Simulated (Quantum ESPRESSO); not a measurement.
# Li2O (Fm-3m): what a setting does to the phonons

Wanted: convergence of the phonon frequencies of Li2O (Fm-3m).

Program: Quantum ESPRESSO 7.5. Level of theory: DFT LDA, scalar-relativistic, plane waves, PseudoDojo norm-conserving pseudopotentials. Results are calculated unless marked as measured.

**What experiment says.**

For Li2O, antifluorite (reference compound, spectrum in the supplementary information), “Metastable Cation-Disordered Niobium Tungsten Oxides as Li-ion Battery Anode Materials” (2023, arxiv:2306.08735) gives, by Raman spectroscopy: Raman mode (T2g) about 520 cm⁻¹ [reference compound quoted in passing for comparison; spectrum shown only in the …].

Report form: the programs' logs are mostly left out.

**1. The structure**

It takes space group Fm-3m (No. 225, cubic). Conventional cell: a = 4.610 Å, b = 4.610 Å, c = 4.610 Å, α = 90.00°, β = 90.00°, γ = 90.00°. Nearest to Li lie 4 O at 2.00 Å. O has 8 Li at 2.00 Å nearest. Farther neighbours and most contacts between anions are not listed.

Structure file:

```cif
data_structure
_symmetry_space_group_name_H-M 'P 1'
_symmetry_Int_Tables_number 1
_cell_length_a 3.2598
_cell_length_b 3.2598
_cell_length_c 3.2598
_cell_angle_alpha 60.000
_cell_angle_beta 60.000
_cell_angle_gamma 60.000
_cell_volume 24.49
loop_
_atom_site_label
_atom_site_type_symbol
_atom_site_fract_x
_atom_site_fract_y
_atom_site_fract_z
_atom_site_occupancy
Li1 Li 0.75000 0.75000 0.75000 1
Li2 Li 0.25000 0.25000 0.25000 1
O3 O 0.00000 0.00000 0.00000 1
```

**2. A probe with smearing**

A cheap run with smearing and empty bands tells whether the crystal has a gap, which decides between fixed occupations and smearing later on.

probe.in reads:

```
 &control
    calculation='scf',
    prefix='x',
    outdir='./tmp',
    pseudo_dir='./pseudo',
    tprnfor=.true.,
    tstress=.true.,
    verbosity='high',
 /
 &system
    ibrav=2,
    celldm(1)=8.71163743,
    nat=3,
    ntyp=2,
    ecutwfc=84.0,
    occupations='smearing',
    smearing='gaussian',
    degauss=0.01,
 /
 &electrons
    conv_thr=1.0d-07,
    mixing_beta=0.7,
    electron_maxstep=100,
 /
ATOMIC_SPECIES
 Li      6.9400  Li.upf
 O      15.9990  O.upf
ATOMIC_POSITIONS crystal
 Li     0.750000000   0.750000000   0.750000000
 Li     0.250000000   0.250000000   0.250000000
 O      0.000000000   0.000000000   0.000000000
K_POINTS automatic
 6 6 6 0 0 0
```

On the command line:

```console
> OMP_NUM_THREADS=1 mpirun -n 4 pw.x -nk 4 -in probe.in > probe.out
```

The job ended after 2.1 s (4 MPI ranks of Arm Neoverse V1, shared host).

This step gave:

```yaml
volume_per_atom: 8.164 Å³
pressure: -6.388 GPa
gap_on_the_k_mesh: 4.840 eV
```

A gap of 4.8 eV opens on this mesh, so the crystal is taken as an insulator; the start stands at -6.4 GPa.

**3. Relaxing the cell and atoms**

The relaxation runs at a cutoff a fifth above that of the response, since stress converges more slowly with the basis than frequencies do. Forces and stress are brought to rest with tight thresholds.

relax.in reads:

```
 &control
    calculation='vc-relax',
    prefix='x',
    outdir='./tmp',
    pseudo_dir='./pseudo',
    tprnfor=.true.,
    tstress=.true.,
    forc_conv_thr=2.0d-05,
    etot_conv_thr=1.0d-07,
    nstep=40,
 /
 &system
    ibrav=2,
    celldm(1)=8.71163743,
    nat=3,
    ntyp=2,
    ecutwfc=101,
    occupations='fixed',
    nbnd=8,
 /
 &electrons
    conv_thr=1.0d-11,
    mixing_beta=0.7,
    electron_maxstep=100,
 /
 &ions
 /
 &cell
    press_conv_thr=0.2,
 /
ATOMIC_SPECIES
 Li      6.9400  Li.upf
 O      15.9990  O.upf
ATOMIC_POSITIONS crystal
 Li     0.750000000   0.750000000   0.750000000
 Li     0.250000000   0.250000000   0.250000000
 O      0.000000000   0.000000000   0.000000000
K_POINTS automatic
 8 8 8 0 0 0
```

On the command line:

```console
> OMP_NUM_THREADS=1 mpirun -n 4 pw.x -nk 4 -in relax.in > relax.out
```

It took 18 s on 4 MPI ranks.

Step by step:

| step | energy less that of the first step (eV) | largest force (eV/Å) | pressure (GPa) | volume (Å³) |
| --- | --- | --- | --- | --- |
| 1 | 0.0000 | 0.0000 | -6.33 | 24.49 |
| 2 | -0.0253 | 0.0000 | -3.95 | 23.71 |
| 3 | -0.0389 | 0.0000 | 0.33 | 22.57 |
| 4 | -0.0389 | 0.0000 | -0.02 | 22.65 |
| 5 | -0.0389 | 0.0000 | 0.00 | 22.65 |
| 6 | -0.0389 | 0.0000 | 0.00 | 22.65 |

| conventional cell, symmetrised | before | after | change |
| --- | --- | --- | --- |
| a (Å) | 4.610 | 4.491 | -2.6 % |
| b (Å) | 4.610 | 4.491 | -2.6 % |
| c (Å) | 4.610 | 4.491 | -2.6 % |
| volume (Å³/atom) | 8.16 | 7.55 | -7.5 % |

The relaxed structure:

```xyz
3
Lattice="-2.2455 0.0000 2.2455 0.0000 2.2455 2.2455 -2.2455 2.2455 0.0000" Properties=species:S:1:pos:R:3 pbc="T T T"
Li   -3.3683    3.3683    3.3683
Li   -1.1228    1.1228    1.1228
O     0.0000    0.0000    0.0000
```

The last row of the table of steps is pw.x's closing run on a basis chosen anew for the final cell, so its energy can jump.

Read from the output:

| Property | Result |
| --- | --- |
| volume per atom | 7.549 Å³ |
| pressure | -0.001 GPa |
| gap on the k-mesh | 4.984 eV |

The volume changes by -7.5 % from the cell with which this run began.

**4. Ground state**

Perturbation theory inherits every error of the wavefunctions, so the threshold is set near the limit of the arithmetic. With a gap, occupations are fixed, which also allows the response to an electric field.

scf.in reads:

```
 &control
    calculation='scf',
    prefix='x',
    outdir='./tmp',
    pseudo_dir='./pseudo',
    tprnfor=.true.,
    tstress=.true.,
 /
 &system
    ibrav=2,
    celldm(1)=8.48694095,
    nat=3,
    ntyp=2,
    ecutwfc=84.0,
    occupations='fixed',
    nbnd=8,
 /
 &electrons
    conv_thr=1.0d-12,
    mixing_beta=0.7,
    electron_maxstep=100,
 /
ATOMIC_SPECIES
 Li      6.9400  Li.upf
 O      15.9990  O.upf
ATOMIC_POSITIONS crystal
 Li     0.750000000   0.750000000   0.750000000
 Li     0.250000000   0.250000000   0.250000000
 O      0.000000000   0.000000000   0.000000000
K_POINTS automatic
 8 8 8 0 0 0
```

On the command line:

```console
> OMP_NUM_THREADS=1 mpirun -n 4 pw.x -nk 4 -in scf.in > scf.out
```

Elapsed: 3.8 s, on 4 MPI ranks.

This step gave:

* pressure: -0.032 GPa

The cell stands at -0.032 GPa, close enough for phonons.

**5. Zone-centre response**

At q = 0 one unit cell holds all displacements; symmetry groups them into irreducible representations that are solved one by one. The response to a field gives ε∞ and the Born charges, which polar modes need.

ph.in reads:

```
phonons
 &inputph
    prefix='x',
    outdir='./tmp',
    fildyn='g.dyn',
    tr2_ph=1.0d-18,
    epsil=.true.,
 /
0.000000000000 0.000000000000 0.000000000000
```

On the command line:

```console
> OMP_NUM_THREADS=1 mpirun -n 4 ph.x -nk 4 -in ph.in > ph.out
```

The job ended after 55 s (4 MPI ranks).

Read from the output:

- miss of the charge sum rule: 3.60e-4 e
- largest acoustic frequency at the zone centre before the sum rule: 0.41 cm⁻¹
- highest optical zone-centre mode (no LO-TO term): 562.8 cm⁻¹
- lowest optical zone-centre mode: 481.0 cm⁻¹
- mean high-frequency dielectric constant: 2.897
- largest Born charge in size (third of the trace): 1.778 e

Born charge (rows field, columns displacement), before the sum rule (e), principal values of the symmetric part by kind of site:

| atom | atoms with these values | low | middle | high | mean |
| --- | --- | --- | --- | --- | --- |
| Li1 | 2 | 0.89 | 0.89 | 0.89 | 0.89 |
| O3 | 1 | -1.78 | -1.78 | -1.78 | -1.78 |

In full for O3:

```
-1.78  0.00  0.00
 0.00 -1.78  0.00
 0.00  0.00 -1.78
```

High-frequency dielectric tensor:

```
2.90 0.00 0.00
0.00 2.90 0.00
0.00 0.00 2.90
```

The acoustic modes at Γ come out as far as 0.4 cm⁻¹ from zero, where they should vanish, a small numerical error; the Born charges miss their sum rule by 3.6e-4 e, which is good.

**6. Modes with the sum rule**

A rigid shift of the crystal must cost nothing, but grids and finite bases break this; the acoustic sum rule is imposed before the matrix is diagonalised again. With Born charges the intensities follow, and the static dielectric tensor.

dynmat.in reads:

```
 &input
    fildyn='g.dyn',
    asr='simple',
    fileig='dynmat.eig',
    lperm=.true.,
 /
```

On the command line:

```console
> dynmat.x -in dynmat.in > dynmat.out
```

Wall time 0.46 s (1 thread).

Read from the output:

```yaml
mean_static_dielectric_constant: 6.890
```

Unit eigenvectors of the mass-weighted matrix after the sum rule; no LO-TO term. Modes at Γ, with each element's share of the kinetic energy:

| mode | frequency (cm⁻¹) | symmetry | Li % | O % |
| --- | --- | --- | --- | --- |
| 1 | 0.0 | acoustic | 46 | 54 |
| 2 | 0.0 | acoustic | 46 | 54 |
| 3 | 0.0 | acoustic | 46 | 54 |
| 4 | 481.0 | T1u | 54 | 46 |
| 5 | 481.0 | T1u | 54 | 46 |
| 6 | 481.0 | T1u | 54 | 46 |
| 7 | 562.8 | T2g | 100 | 0 |
| 8 | 562.8 | T2g | 100 | 0 |
| 9 | 562.8 | T2g | 100 | 0 |

Displacements in mode 4 (481.0 cm⁻¹), the largest set to 1:
```
Li1  0.00  0.00 -1.00
Li2  0.00  0.00 -1.00
O3   0.00  0.00  0.87
```

Displacements in mode 8 (562.8 cm⁻¹), the largest set to 1:
```
Li1 -0.48 -0.37  1.00
Li2  0.48  0.37 -1.00
O3   0.00  0.00  0.00
```

Degenerate modes summed, no LO-TO term. Infrared lines, with heights relative to the strongest:

| position (cm⁻¹) | lines merged | label | IR intensity, relative |
| --- | --- | --- | --- |
| 481 | 3 | T1u | 100 |
| 563 | 3 | T2g | 0.0 |

Static dielectric tensor (ions relaxed, fixed cell):

```
6.89 0.00 0.00
0.00 6.89 0.00
0.00 0.00 6.89
```

The rule moves no optical mode by more than 0.1 cm⁻¹.

**7. The LO-TO splitting (1 0 0)**

A longitudinal polar mode sets up a macroscopic field that stiffens it; the term hangs on the direction from which q goes to zero.

dynmat.in reads:

```
 &input
    fildyn='g.dyn',
    asr='simple',
    fileig='dynmat.eig',
    q(1)=1.0,
    q(2)=0.0,
    q(3)=0.0,
 /
```

On the command line:

```console
> dynmat.x -in dynmat.in > dynmat.out
```

Wall time 0.46 s (1 thread).

Numbers from this step:

```yaml
highest_mode_moved_by_the_lo_to_term: 741.9 cm⁻¹
```

Zone-centre frequencies as printed; negative means imaginary. Modes:

| mode | frequency (cm⁻¹) |
| --- | --- |
| 1 | 0 |
| 2 | 0 |
| 3 | 0 |
| 4 | 481 |
| 5 | 481 |
| 6 | 562.8 |
| 7 | 562.8 |
| 8 | 562.8 |
| 9 | 741.9 |

The field moves one mode, from 481 to 742 cm⁻¹; the others stay.

**8. Self-consistent run for the response, k mesh 2×2×2**

The response is a sum over the zone, so the k mesh is scanned at a fixed cell.

Edit scf.in of step 4 so:

```diff
@@ -30,2 +30,2 @@
 K_POINTS automatic
- 8 8 8 0 0 0
+ 2 2 2 0 0 0
```

On the command line:

```console
> OMP_NUM_THREADS=1 mpirun -n 4 pw.x -nk 2 -in scf.in > scf.out
```

The job ended after 1.2 s (4 MPI ranks).

**9. Linear response at Γ, k mesh 2×2×2**

It starts from a fresh copy of the ground state of step 8.

Edit ph.in of step 5 so:

```diff
@@ -4,3 +4,3 @@
     outdir='./tmp',
-    fildyn='g.dyn',
+    fildyn='s.dyn',
     tr2_ph=1.0d-18,
```

On the command line:

```console
> OMP_NUM_THREADS=1 mpirun -n 4 ph.x -nk 2 -in ph.in > ph.out
```

Run time: 12 s. Hardware: 4 MPI ranks; 47 s of CPU time.

**10. Ground state, k mesh 3×3×3**

Edit scf.in of step 8 so:

```diff
@@ -30,2 +30,2 @@
 K_POINTS automatic
- 2 2 2 0 0 0
+ 3 3 3 0 0 0
```

On the command line:

```console
> OMP_NUM_THREADS=1 mpirun -n 4 pw.x -nk 4 -in scf.in > scf.out
```

Elapsed: 1.4 s, on 4 MPI ranks; 5 s of CPU time.

**11. Linear response at Γ, k mesh 3×3×3**

It starts from a fresh copy of the ground state of step 10.

ph.in is that of step 9.

On the command line:

```console
> OMP_NUM_THREADS=1 mpirun -n 4 ph.x -nk 4 -in ph.in > ph.out
```

Wall time 11 s (4 MPI ranks).

**12. Self-consistent run for the response, k mesh 4×4×4**

Edit scf.in of step 10 so:

```diff
@@ -30,2 +30,2 @@
 K_POINTS automatic
- 3 3 3 0 0 0
+ 4 4 4 0 0 0
```

On the command line:

```console
> OMP_NUM_THREADS=1 mpirun -n 4 pw.x -nk 4 -in scf.in > scf.out
```

Run time: 1.6 s. Hardware: 4 MPI ranks.

**13. Zone-centre response, k mesh 4×4×4**

It starts from a fresh copy of the ground state of step 12.

ph.in is that of step 11.

On the command line:

```console
> OMP_NUM_THREADS=1 mpirun -n 4 ph.x -nk 4 -in ph.in > ph.out
```

Run time: 17 s. Hardware: 4 MPI ranks; 69 s of CPU time.

**14. Self-consistent run for the response, k mesh 6×6×6**

Edit scf.in of step 12 so:

```diff
@@ -30,2 +30,2 @@
 K_POINTS automatic
- 4 4 4 0 0 0
+ 6 6 6 0 0 0
```

On the command line:

```console
> OMP_NUM_THREADS=1 mpirun -n 4 pw.x -nk 4 -in scf.in > scf.out
```

Wall time 2.4 s (4 MPI ranks); 9.3 s of CPU time.

**15. Linear response at Γ, k mesh 6×6×6**

It starts from a fresh copy of the ground state of step 14.

ph.in is that of step 13.

On the command line:

```console
> OMP_NUM_THREADS=1 mpirun -n 4 ph.x -nk 4 -in ph.in > ph.out
```

Run time: 30 s. Hardware: 4 MPI ranks; 2 min of CPU time.

**16. Linear response at Γ, k mesh 8×8×8**

It starts from a fresh copy of the ground state of step 4.

ph.in is that of step 15.

Elapsed: 55 s, on 4 MPI ranks; 3.6 min of CPU time.

The highest optical mode without the LO-TO term lies at 562.8 cm⁻¹, -0.0 from the run before, and the lowest at 481.0 cm⁻¹.

**17. Ground state, k mesh 12×12×12**

Edit scf.in of step 14 so:

```diff
@@ -30,2 +30,2 @@
 K_POINTS automatic
- 6 6 6 0 0 0
+ 12 12 12 0 0 0
```

On the command line:

```console
> OMP_NUM_THREADS=1 mpirun -n 4 pw.x -nk 4 -in scf.in > scf.out
```

Elapsed: 7.5 s, on 4 MPI ranks; 30 s of CPU time.

**18. Linear response at Γ, k mesh 12×12×12**

It starts from a fresh copy of the ground state of step 17.

ph.in is that of step 16.

On the command line:

```console
> OMP_NUM_THREADS=1 mpirun -n 4 ph.x -nk 4 -in ph.in > ph.out
```

Elapsed: 2 min, on 4 MPI ranks; 7.9 min of CPU time.

The highest optical mode without the LO-TO term lies at 562.8 cm⁻¹, +0.0 from the run before, and the lowest at 481.1 cm⁻¹.

**19. The series together: k divisions**

No sum rule. Series, by row:

| k divisions (longest) | mode 1 (cm⁻¹) | mode 2 (cm⁻¹) | mode 3 (cm⁻¹) | mode 4 (cm⁻¹) | mode 5 (cm⁻¹) | mode 6 (cm⁻¹) | mode 7 (cm⁻¹) | mode 8 (cm⁻¹) | mode 9 (cm⁻¹) | mean ε∞ | pressure (GPa) | CPU time (s) |
| --- | --- | --- | --- | --- | --- | --- | --- | --- | --- | --- | --- | --- |
| 2 | 2.27 | 2.27 | 2.27 | 392.4 | 392.4 | 392.4 | 568.4 | 568.4 | 568.4 | 4.243 | 3.17 | 51.4 |
| 3 | 1.44 | 1.44 | 1.44 | 472.7 | 472.7 | 472.7 | 564.5 | 564.5 | 564.5 | 3.064 | 0.1 | 49.8 |
| 4 | 3.05 | 3.05 | 3.05 | 479.9 | 479.9 | 479.9 | 563.2 | 563.2 | 563.2 | 2.94 | -0.01 | 75.1 |
| 6 | 1.51 | 1.51 | 1.51 | 481 | 481 | 481 | 562.8 | 562.8 | 562.8 | 2.898 | -0.03 | 130.3 |
| 8 | 0.41 | 0.41 | 0.41 | 481 | 481 | 481 | 562.8 | 562.8 | 562.8 | 2.897 | -0.03 | 232.2 |
| 12 | 2.49 | 2.49 | 2.49 | 481.1 | 481.1 | 481.1 | 562.8 | 562.8 | 562.8 | 2.897 | -0.03 | 505.6 |

Shifts of the modes along the series. Table of frequency less that of the tightest run by k divisions:

| k divisions | optical mode 1 (cm⁻¹) | optical mode 4 (cm⁻¹) |
| --- | --- | --- |
| 2.00 | -88.6 | 5.63 |
| 3.00 | -8.34 | 1.69 |
| 4.00 | -1.12 | 0.37 |
| 6.00 | -0.03 | 0.02 |
| 8.00 | -0.01 | 0 |
| 12.00 | 0 | 0 |

The loosest runs are far off; in its optical modes the run next to the reference lies 0.01 cm⁻¹ from it.

**20. Linear response at Γ, tr2_ph 1e-08**

tr2_ph bounds the squared change of the induced potential; errors in the frequencies go with its root.

It starts from a fresh copy of the ground state of step 4.

Edit ph.in of step 18 so:

```diff
@@ -5,3 +5,3 @@
     fildyn='s.dyn',
-    tr2_ph=1.0d-18,
+    tr2_ph=1.0d-08,
     epsil=.true.,
```

The job ended after 18 s (4 MPI ranks; 71 s of CPU time).

**21. Linear response at Γ, tr2_ph 1e-10**

It starts from a fresh copy of the ground state of step 4.

Edit ph.in of step 20 so:

```diff
@@ -5,3 +5,3 @@
     fildyn='s.dyn',
-    tr2_ph=1.0d-08,
+    tr2_ph=1.0d-10,
     epsil=.true.,
```

The job ended after 26 s (4 MPI ranks).

(Part 1 of 2 ends here.)

[Host names and launcher messages were left out of these logs when they were recorded.]

[Logs are printed without paths, hosts, clocks, repeated set-up lines and the standing remarks that a program may print on its own settings, such as how far it seeks lower states.]

[Hosts, paths, dates, database ids (printed as entryN), source tags and the programs' standing remarks are cut or masked in the printed files.]
